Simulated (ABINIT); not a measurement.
# SnS2 (P-3m1): G0W0 with ABINIT, start to end, part 2 of 3

How does a plane-wave GW calculation on SnS2 (P-3m1) run from the first input to the gap?

ABINIT 10.8.3; PBE and many-body steps on it, plane waves. Known limits of the many-body steps: not at the basis limit; no spin-orbit coupling; coarse k mesh.

So far. Step 2 (Ground state): The gap is indirect, with the least direct gap 0.44 eV higher.

## Step 3: Bands along the symmetry lines

Level of this step: DFT, PBE, plane waves, norm-conserving pseudopotentials (ABINIT).

Levels along a band path, at the cheap level, show where the edges lie and whether the meshes to come will hold them.

Contents of run.abi:

```
acell 3*1.0 Angstrom
rprim 
  3.645599877581 0.000000028408 0.000000000000
  -1.822799963392 3.157182091815 0.000000000000
  0.000000000000 0.000000000000 5.893400000000
ntypat 2
znucl 50 16
natom 3
typat 1 2 2
xred 
  -0.000000000000 0.000000000000 0.000000000000
  0.333333333333 0.666666666667 0.252241545298
  0.666666666667 0.333333333333 0.747758454702
pp_dirpath "pseudos"
pseudos "Sn.upf, S.upf"
ecut 38
iscf -2
irdden 1
kptopt 0
nkpt 75
kpt 
  0.00000000 0.00000000 0.00000000
  0.06250000 -0.00000000 0.00000000
  0.12500000 -0.00000001 0.00000000
  0.18750000 -0.00000001 0.00000000
  0.25000001 -0.00000001 0.00000000
  0.31250001 -0.00000001 0.00000000
  0.37500001 -0.00000002 0.00000000
  0.43750001 -0.00000002 0.00000000
  0.50000001 -0.00000002 0.00000000
  0.47916668 0.04166665 0.00000000
  0.45833334 0.08333331 0.00000000
  0.43750001 0.12499998 0.00000000
  0.41666667 0.16666665 0.00000000
  0.39583334 0.20833331 0.00000000
  0.37500001 0.24999998 0.00000000
  0.35416667 0.29166664 0.00000000
  0.33333334 0.33333331 0.00000000
  0.29166667 0.29166665 0.00000000
  0.25000000 0.24999998 0.00000000
  0.20833334 0.20833332 0.00000000
  0.16666667 0.16666665 0.00000000
  0.12500000 0.12499999 0.00000000
  0.08333334 0.08333333 0.00000000
  0.04166667 0.04166666 0.00000000
  0.00000000 0.00000000 0.00000000
  0.00000000 0.00000000 0.06250000
  0.00000000 0.00000000 0.12500000
  0.00000000 0.00000000 0.18750000
  0.00000000 0.00000000 0.25000000
  0.00000000 0.00000000 0.31250000
  0.00000000 0.00000000 0.37500000
  0.00000000 0.00000000 0.43750000
  0.00000000 0.00000000 0.50000000
  0.06250000 -0.00000000 0.50000000
  0.12500000 -0.00000001 0.50000000
  0.18750000 -0.00000001 0.50000000
  0.25000001 -0.00000001 0.50000000
  0.31250001 -0.00000001 0.50000000
  0.37500001 -0.00000002 0.50000000
  0.43750001 -0.00000002 0.50000000
  0.50000001 -0.00000002 0.50000000
  0.47916668 0.04166665 0.50000000
  0.45833334 0.08333331 0.50000000
  0.43750001 0.12499998 0.50000000
  0.41666667 0.16666665 0.50000000
  0.39583334 0.20833331 0.50000000
  0.37500001 0.24999998 0.50000000
  0.35416667 0.29166664 0.50000000
  0.33333334 0.33333331 0.50000000
  0.29166667 0.29166665 0.50000000
  0.25000000 0.24999998 0.50000000
  0.20833334 0.20833332 0.50000000
  0.16666667 0.16666665 0.50000000
  0.12500000 0.12499999 0.50000000
  0.08333334 0.08333333 0.50000000
  0.04166667 0.04166666 0.50000000
  0.00000000 0.00000000 0.50000000
  0.50000001 -0.00000002 0.50000000
  0.50000001 -0.00000002 0.43750000
  0.50000001 -0.00000002 0.37500000
  0.50000001 -0.00000002 0.31250000
  0.50000001 -0.00000002 0.25000000
  0.50000001 -0.00000002 0.18750000
  0.50000001 -0.00000002 0.12500000
  0.50000001 -0.00000002 0.06250000
  0.50000001 -0.00000002 0.00000000
  0.33333334 0.33333331 0.50000000
  0.33333334 0.33333331 0.43750000
  0.33333334 0.33333331 0.37500000
  0.33333334 0.33333331 0.31250000
  0.33333334 0.33333331 0.25000000
  0.33333334 0.33333331 0.18750000
  0.33333334 0.33333331 0.12500000
  0.33333334 0.33333331 0.06250000
  0.33333334 0.33333331 0.00000000
istwfk *1
nband 24
nbdbuf 2
tolwfr 1e-08
nstep 40
prtwf 0
prtvol 0
indata_prefix "in"
outdata_prefix "out"
tmpdata_prefix "tmp"
```

On the command line:

```console
$ OMP_NUM_THREADS=1 mpirun -n 8 abinit run.abi > log
```

Numbers of over 12 decimals in the logs are rounded to 6 here.

What it wrote:

```text
.Version 10.8.3 of ABINIT. v10.8.2 released Aug 2026.

 Symmetries : space group P-3 m 1 (#164); Bravais hP (primitive hexag.)
[... echo of the input left out ...]
== DATASET  1 ==================================================================
-   mpi_nproc: 8, omp_nthreads: 1 (-1 if OMP is not activated)

--- !DatasetInfo
iteration_state: {dtset: 1, }
dimensions: {natom: 3, nkpt: 75, mband: 24, nsppol: 1, nspinor: 1, nspden: 1, mpw: 5185, }
cutoff_energies: {ecut:  38.0, pawecutdg:  -1.0, }
electrons: {nelect:   3.40000000E+01, charge:   0.00000000E+00, occopt:   1.00000000E+00, tsmear:   1.00000000E-02, }

 Real(R)+Recip(G) space primitive vectors, cartesian coordinates (Bohr,Bohr^-1):
 R(1)=  6.8891853  0.0000001  0.0000000  G(1)=  0.1451550  0.0838053  0.0000000
 R(2)= -3.4445927  5.9662095  0.0000000  G(2)= -0.0000000  0.1676106  0.0000000
 R(3)=  0.0000000  0.0000000 11.1369120  G(3)=  0.0000000  0.0000000  0.0897915
 Unit cell volume ucvol=  4.5775295E+02 bohr^3
 Angles (23,13,12)=  9.00000000E+01  9.00000000E+01  1.20000000E+02 degrees

 getcut: wavevector=  0.0000  0.0000  0.0000  ngfft=  40  40  64
         ecut(hartree)=     38.000   => boxcut(ratio)=   2.07090

--- Pseudopotential description ------------------------------------------------
- Sn Generated using ONCVPSP code by D. R. Hamann
- 50.00000  22.00000  171031                  znucl, zion, pspdat
12 -101130 2 -1 1628                          pspcod,pspxc,lmax,lloc,mmax
     nproj     2     2     2
  pspatm : epsatm=   27.31087254
         --- l  ekb(1:nproj) -->
             0    9.701792   -0.671203
             1    4.046855   -0.266328
             2   -2.346641   -0.600143
 pspatm: atomic psp has been read  and splines computed

- S Generated using ONCVPSP code by D. R. Hamann
- 16.00000   6.00000  220131                  znucl, zion, pspdat
12 -101130 2 -1 1148                          pspcod,pspxc,lmax,lloc,mmax
     nproj     2     2     2
  pspatm : epsatm=    9.04179067
         --- l  ekb(1:nproj) -->
[...]
pspatm: atomic psp has been read  and splines computed

--------------------------------------------------------------------------------

================================================================================
 prteigrs : about to open file out_EIG
 Non-SCF case, kpt    1 (  0.00000  0.00000  0.00000), residuals and eigenvalues=
  4.79E-09  2.70E-09  4.62E-09  2.79E-09  2.86E-09  3.48E-09  5.72E-09  3.57E-09
  4.23E-09  4.14E-09  3.80E-09  5.56E-09  2.27E-09  3.27E-09  2.52E-09  8.22E-09
  8.79E-09  5.65E-09  2.84E-09  1.88E-09  5.21E-09  9.91E-09  3.29E-08  3.23E-07
 -4.5655E+00 -2.9401E+00 -2.9401E+00 -2.9398E+00 -5.9583E-01 -5.9583E-01
 -5.9423E-01 -5.9325E-01 -5.9325E-01 -3.3108E-01 -2.5664E-01 -3.4532E-02
  1.5320E-01  1.5320E-01  1.6252E-01  1.6252E-01  1.7442E-01  2.4517E-01
[...]
Non-SCF case, kpt    2 (  0.06250 -0.00000  0.00000), residuals and eigenvalues=
[...]
Non-SCF case, kpt    3 (  0.12500 -0.00000  0.00000), residuals and eigenvalues=
[...]
Non-SCF case, kpt   74 (  0.33333  0.33333  0.06250), residuals and eigenvalues=
[...]
Non-SCF case, kpt   75 (  0.33333  0.33333  0.00000), residuals and eigenvalues=
[...]
4.5675E-02  4.5675E-02  5.7959E-02  1.2217E-01  1.2217E-01  2.4648E-01
  4.2709E-01  4.2709E-01  4.5783E-01  4.6667E-01  5.0571E-01  5.0571E-01

--- !ResultsGS
iteration_state: {dtset: 1, }
comment   : Summary of ground state results
lattice_vectors:
- [  6.8891853,   0.0000001,   0.0000000, ]
- [ -3.4445927,   5.9662095,   0.0000000, ]
- [  0.0000000,   0.0000000,  11.1369120, ]
lattice_lengths: [   6.88919,    6.88919,   11.13691, ]
lattice_angles: [ 90.000,  90.000, 120.000, ] # degrees, (23, 13, 12)
lattice_volume:   4.5775295E+02
convergence: {deltae:  0.000E+00, res2:  0.000E+00, residm:  9.996E-09, diffor:  0.000E+00, }
etotal    :  -2.43609114E+02
entropy   :   0.00000000E+00
fermie    :   1.74424017E-01
cartesian_stress_tensor: null
pressure_GPa: null
xred      :
- [  0.0000E+00,   0.0000E+00,   0.0000E+00, Sn]
- [  3.3333E-01,   6.6667E-01,   2.5224E-01,  S]
- [  6.6667E-01,   3.3333E-01,   7.4776E-01,  S]
cartesian_forces: null
force_length_stats: {min: null, max: null, mean: null, }

 Integrated electronic density in atomic spheres:
 ------------------------------------------------
 Atom  Sphere_radius  Integrated_density
[...]
================================================================================

 ----iterations are completed or convergence reached----

 Mean square residual over all n,k,spin=   50.344E-10; max=  99.959E-10
 reduced coordinates (array xred) for    3 atoms
[...]
0.333333333333      0.666666666667      0.252241545298
       0.666666666667      0.333333333333      0.747758454702

 cartesian coordinates (angstrom) at end:
    1      0.000000     0.000000     0.000000
    2     -1.6401e-08     2.104788     1.486560
    3      1.822800     1.052394     4.406840
 length scales=  1.889726125908  1.889726125908  1.889726125908 bohr
              =  1.000000000000  1.000000000000  1.000000000000 angstroms
 prteigrs : about to open file out_EIG
 Eigenvalues (hartree) for nkpt=  75  k points:
 kpt#   1, nband= 24, wtk=  1.00000, kpt=  0.0000  0.0000  0.0000 (reduced coord)
[...]
kpt#   2, nband= 24, wtk=  1.00000, kpt=  0.0625  0.0000  0.0000 (reduced coord)
[...]
kpt#   3, nband= 24, wtk=  1.00000, kpt=  0.1250 -0.0000  0.0000 (reduced coord)
[...]
kpt#  74, nband= 24, wtk=  1.00000, kpt=  0.3333  0.3333  0.0625 (reduced coord)
[...]
kpt#  75, nband= 24, wtk=  1.00000, kpt=  0.3333  0.3333  0.0000 (reduced coord)
[...]
-0.59226   -0.24074   -0.24074   -0.08687    0.04567    0.04567    0.05796    0.12217
   0.12217    0.24648    0.42709    0.42709    0.45783    0.46667    0.50571    0.50571

== END DATASET(S) ==============================================================
================================================================================

 -outvars: echo values of variables after computation  --------
            nband          24
             nkpt          75
          spgroup         164
 [... the other variables as echoed above ...]

 Calculation completed.
```

Elapsed: 34 s, on 8 MPI ranks of Intel Xeon Platinum 8259CL at 2.50GHz (Skylake/Cascade Lake), shared host; peak memory 0.71 GiB.

This step gave:

| Item | Value |
| --- | --- |
| gap | 1.377 eV |
| k of the valence top | 0.0833, 0.0833, 0 |
| k of the conduction bottom | 0.5, 0, 0.3125 |
| least direct gap | 1.892 eV |

The gap is 1.377 eV, −0.071 eV from the run before at this level.

Electronic bands along the path, in eV, zero at the top of the highest filled band:

```csv
point,band 14,band 15,band 16,band 17,band 18,band 19,band 20,band 21
Γ,-0.60,-0.35,-0.35,-0.03,1.90,3.69,5.44,5.44
halfway,-2.17,-1.81,-0.21,-0.14,2.58,4.66,6.12,6.24
M,-2.77,-2.50,-1.08,-0.29,1.70,4.45,5.88,6.04
halfway,-3.13,-2.72,-1.19,-1.13,2.04,5.76,6.09,6.69
K,-3.53,-3.20,-1.45,-1.45,1.93,6.85,6.85,7.68
halfway,-3.25,-1.27,-1.16,-0.17,2.72,5.68,5.73,6.39
Γ,-0.60,-0.35,-0.35,-0.03,1.90,3.69,5.44,5.44
halfway,-0.66,-0.66,-0.27,-0.27,2.61,3.73,5.31,5.31
A,-0.70,-0.70,-0.21,-0.21,3.10,3.76,5.18,5.18
halfway,-1.66,-1.63,-1.33,-0.40,2.31,5.14,6.25,6.37
L,-2.33,-1.83,-0.75,-0.66,1.43,4.65,5.47,6.34
halfway,-3.39,-2.59,-0.58,-0.41,2.30,5.10,5.83,6.25
H,-4.06,-3.58,-0.37,-0.37,2.97,5.26,5.26,6.99
halfway,-2.58,-1.76,-0.87,-0.76,2.71,5.34,6.32,6.32
A,-0.70,-0.70,-0.21,-0.21,3.10,3.76,5.18,5.18
jump to L,-2.33,-1.83,-0.75,-0.66,1.43,4.65,5.47,6.34
halfway,-2.42,-2.38,-0.75,-0.47,1.42,4.56,6.19,6.42
M,-2.77,-2.50,-1.08,-0.29,1.70,4.45,5.88,6.04
jump to H,-4.06,-3.58,-0.37,-0.37,2.97,5.26,5.26,6.99
halfway,-3.83,-3.40,-0.90,-0.90,2.42,5.99,5.99,7.36
K,-3.53,-3.20,-1.45,-1.45,1.93,6.85,6.85,7.68
```

## Step 4: Empty states on the mesh, 3×3×2 mesh, 202 bands

The sums over transitions need many empty states on a uniform mesh; this step solves for them.

Contents of run.abi:

```
acell 3*1.0 Angstrom
rprim 
  3.645599877581 0.000000028408 0.000000000000
  -1.822799963392 3.157182091815 0.000000000000
  0.000000000000 0.000000000000 5.893400000000
ntypat 2
znucl 50 16
natom 3
typat 1 2 2
xred 
  -0.000000000000 0.000000000000 0.000000000000
  0.333333333333 0.666666666667 0.252241545298
  0.666666666667 0.333333333333 0.747758454702
pp_dirpath "pseudos"
pseudos "Sn.upf, S.upf"
ecut 38
ngkpt 3 3 2
nshiftk 1
shiftk 0 0 0
kptopt 1
chksymbreak 0
irdden 1
istwfk *1
nband 202
prtvol 0
optdriver 6
gwr_task "HDIAGO"
paral_kgb 0
occopt 1
indata_prefix "in"
outdata_prefix "out"
tmpdata_prefix "tmp"
```

What it wrote:

```text
[banner, memory and clock lines left out]
.Version 10.8.3 of ABINIT. v10.8.2 released Aug 2026.

 Symmetries : space group P-3 m 1 (#164); Bravais hP (primitive hexag.)
[... echo of the input left out ...]
== DATASET  1 ==================================================================
-   mpi_nproc: 8, omp_nthreads: 1 (-1 if OMP is not activated)

--- !DatasetInfo
iteration_state: {dtset: 1, }
dimensions: {natom: 3, nkpt: 6, mband: 202, nsppol: 1, nspinor: 1, nspden: 1, mpw: 5179, }
cutoff_energies: {ecut:  38.0, pawecutdg:  -1.0, }
electrons: {nelect:   3.40000000E+01, charge:   0.00000000E+00, occopt:   1.00000000E+00, tsmear:   1.00000000E-02, }

.Using double precision arithmetic; gwpc =  8

- Reading GS density from: in_DEN

--- Pseudopotential description ------------------------------------------------
- Sn Generated using ONCVPSP code by D. R. Hamann
- 50.00000  22.00000  171031                  znucl, zion, pspdat
12 -101130 2 -1 1628                          pspcod,pspxc,lmax,lloc,mmax
     nproj     2     2     2
  pspatm : epsatm=   27.31087254
         --- l  ekb(1:nproj) -->
             0    9.701792   -0.671203
             1    4.046855   -0.266328
             2   -2.346641   -0.600143
 pspatm: atomic psp has been read  and splines computed

- S Generated using ONCVPSP code by D. R. Hamann
- 16.00000   6.00000  220131                  znucl, zion, pspdat
12 -101130 2 -1 1148                          pspcod,pspxc,lmax,lloc,mmax
     nproj     2     2     2
  pspatm : epsatm=    9.04179067
         --- l  ekb(1:nproj) -->
             0    6.774234    0.542270
             1    3.022426    0.737017
             2   -5.033160   -1.531047
 pspatm: atomic psp has been read  and splines computed

   1.54341143E+03                                ecore*ucvol(ha*bohr**3)

 Total charge density [el/Bohr^3]
)     Maximum=    3.3217E+00  at reduced coord.    0.9500    0.9000    0.9844
)     Minimum=    1.3322E-03  at reduced coord.    0.0000    0.0000    0.5000
   Integrated=    3.4000E+01

 === KS gaps after direct diagonalization ===
 Indirect band gap semiconductor
 Fundamental gap:     1.876 (eV)
   VBM:     4.746 (eV) at k: [ 0.0000E+00,  0.0000E+00,  0.0000E+00]
   CBM:     6.622 (eV) at k: [ 3.3333E-01,  0.0000E+00,  5.0000E-01]
 Direct gap:         1.925 (eV) at k: [ 0.0000E+00,  0.0000E+00,  0.0000E+00]

== END DATASET(S) ==============================================================

 -outvars: echo values of variables after computation  --------
           etotal      0.0000000000E+00
            nband         202
             nkpt           6
          spgroup         164
 [... the other variables as echoed above ...]

 Calculation completed.
```

It took 1.7 min on 8 MPI ranks; peak memory 11 GiB; 14 min of CPU time.

This step gave:

```
gap                                                           : 1.876 eV
k of the valence top                                          : 0, 0, 0
k of the conduction bottom                                    : 0.3333, 0, 0.5
least direct gap                                              : 1.925 eV
k points computed                                             : 6
lowest point of the top converged band, above the valence top : 99.8907 eV
```

On this mesh the gap is 1.876 eV. The earlier step found 1.448 eV, so this mesh misses an edge.

## Step 5: Screening, 3×3×2 mesh, 194 bands, screening to 163.3 eV

The RPA dielectric matrix is built and inverted for each q.

This step: RPA screening on PBE, plane waves, norm-conserving pseudopotentials.

Changes to run.abi since step 4:

```diff
@@ -21,10 +21,11 @@
 chksymbreak 0
-irdden 1
 istwfk *1
-nband 202
-prtvol 0
-optdriver 6
-gwr_task "HDIAGO"
-paral_kgb 0
 occopt 1
+irdwfk 1
+optdriver 3
+nband 194
+ecuteps 6
+inclvkb 2
+awtr 1
+symchi 1
 indata_prefix "in"
```

What it wrote:

```text
.Version 10.8.3 of ABINIT. v10.8.2 released Aug 2026.

 Symmetries : space group P-3 m 1 (#164); Bravais hP (primitive hexag.)
[... echo of the input left out ...]
== DATASET  1 ==================================================================
-   mpi_nproc: 8, omp_nthreads: 1 (-1 if OMP is not activated)

--- !DatasetInfo
iteration_state: {dtset: 1, }
dimensions: {natom: 3, nkpt: 6, mband: 194, nsppol: 1, nspinor: 1, nspden: 1, mpw: 5179, }
cutoff_energies: {ecut:  38.0, pawecutdg:  -1.0, }
electrons: {nelect:   3.40000000E+01, charge:   0.00000000E+00, occopt:   1.00000000E+00, tsmear:   1.00000000E-02, }

 SCREENING: Calculation of the susceptibility and dielectric matrices

 Based on a program developped by R.W. Godby, V. Olevano, G. Onida, and L. Reining.
 Incorporated in ABINIT by V. Olevano, G.-M. Rignanese, and M. Torrent.
.Using double precision arithmetic ; gwpc =  8

[... cell and pseudopotentials left out ...]
--------------------------------------------------------------------------------

 ==== K-mesh for the wavefunctions ====
 Number of points in the irreducible wedge :     6
[... list of points left out ...]
 Together with 12 symmetry operations and time-reversal symmetry
 yields    18 points in the full Brillouin Zone.

 ==== Q-mesh for the screening function ====
 Number of points in the irreducible wedge :     6
[... list of points left out ...]
 Together with 12 symmetry operations and time-reversal symmetry
 yields    18 points in the full Brillouin Zone.

 setmesh: FFT mesh size selected  =    24x   24x   45
          total number of points  =        25920

 vcoul_init : cutoff-mode = AUXILIARY_FUNCTION
 q-points for optical limit:   1
     1)      0.000010    0.000020    0.000030

- screening: taking advantage of time-reversal symmetry
- Maximum band index for partially occupied states nbvw = 17
- Remaining bands to be divided among processors   nbcw = 177
- Number of bands treated by each node ~22

 Number of electrons calculated from density =   34.0000; Expected =   34.0000
 average of density, n =  0.074276
 r_s =    1.4758
 omega_plasma =   26.2893 [eV]

 calculating chi0 at frequencies [eV] :
  1    0.000000E+00    0.000000E+00
  2    0.000000E+00    2.628933E+01

--------------------------------------------------------------------------------
  q-point number  1        q = ( 0.000000, 0.000000, 0.000000) [r.l.u.]
--------------------------------------------------------------------------------
[... chi0 elements left out ...]
 For q-point:  0.000010 0.000020 0.000030
  dielectric constant =  11.3909
  dielectric constant without local fields =  13.2616

  Average fulfillment of the sum rule on Im[epsilon] for q-point    1 :     75.21  [%]
[... wings left out ...]
  q-point number  2        q = ( 0.333333, 0.000000, 0.000000) [r.l.u.]
--------------------------------------------------------------------------------
[... chi0 elements left out ...]
  Average fulfillment of the sum rule on Im[epsilon] for q-point    2 :     78.82  [%]

 [... 4 further q-points ...]
```

The job ended after 30 s (8 MPI ranks; peak memory 1.6 GiB; 3.9 min of CPU time).

Numbers from this step:

* ε∞ with local fields, on this mesh, along the program's q direction: 11.39
* the same without local fields: 13.26
* plasma frequency: 26.29 eV
* plane waves in the screening matrix: 313

Local fields lower ε∞ by 14 %. On a Γ-centred mesh this coarse the value itself is usually too large, while a short band sum pulls it down.

(Continued in part 3 of 3.)

[Paths, hosts, dates, memory and timing lines, banners, echoed tables and standing remarks are left out of the program output.]

[Logs are printed without paths, hosts, clocks, repeated set-up lines and the standing remarks that a program may print on its own settings, such as how far it seeks lower states.]

[Runs of the session that timed out or met a known fault of the program may be left out.]

[Hosts, paths, dates, database ids (printed as entryN), source tags and the programs' standing remarks are cut or masked in the printed files.]

[G0W0 gaps are taken among the corrected bands and points alone; a level outside them can change the order at an edge.]

[Where the unnamed code stands beside ABINIT at settings called matched, ABINIT's density can come from a denser mesh and the files from another edition; pairs whose starting gaps differed by over 0.03 eV were left out, so agreement reads better than it is.]
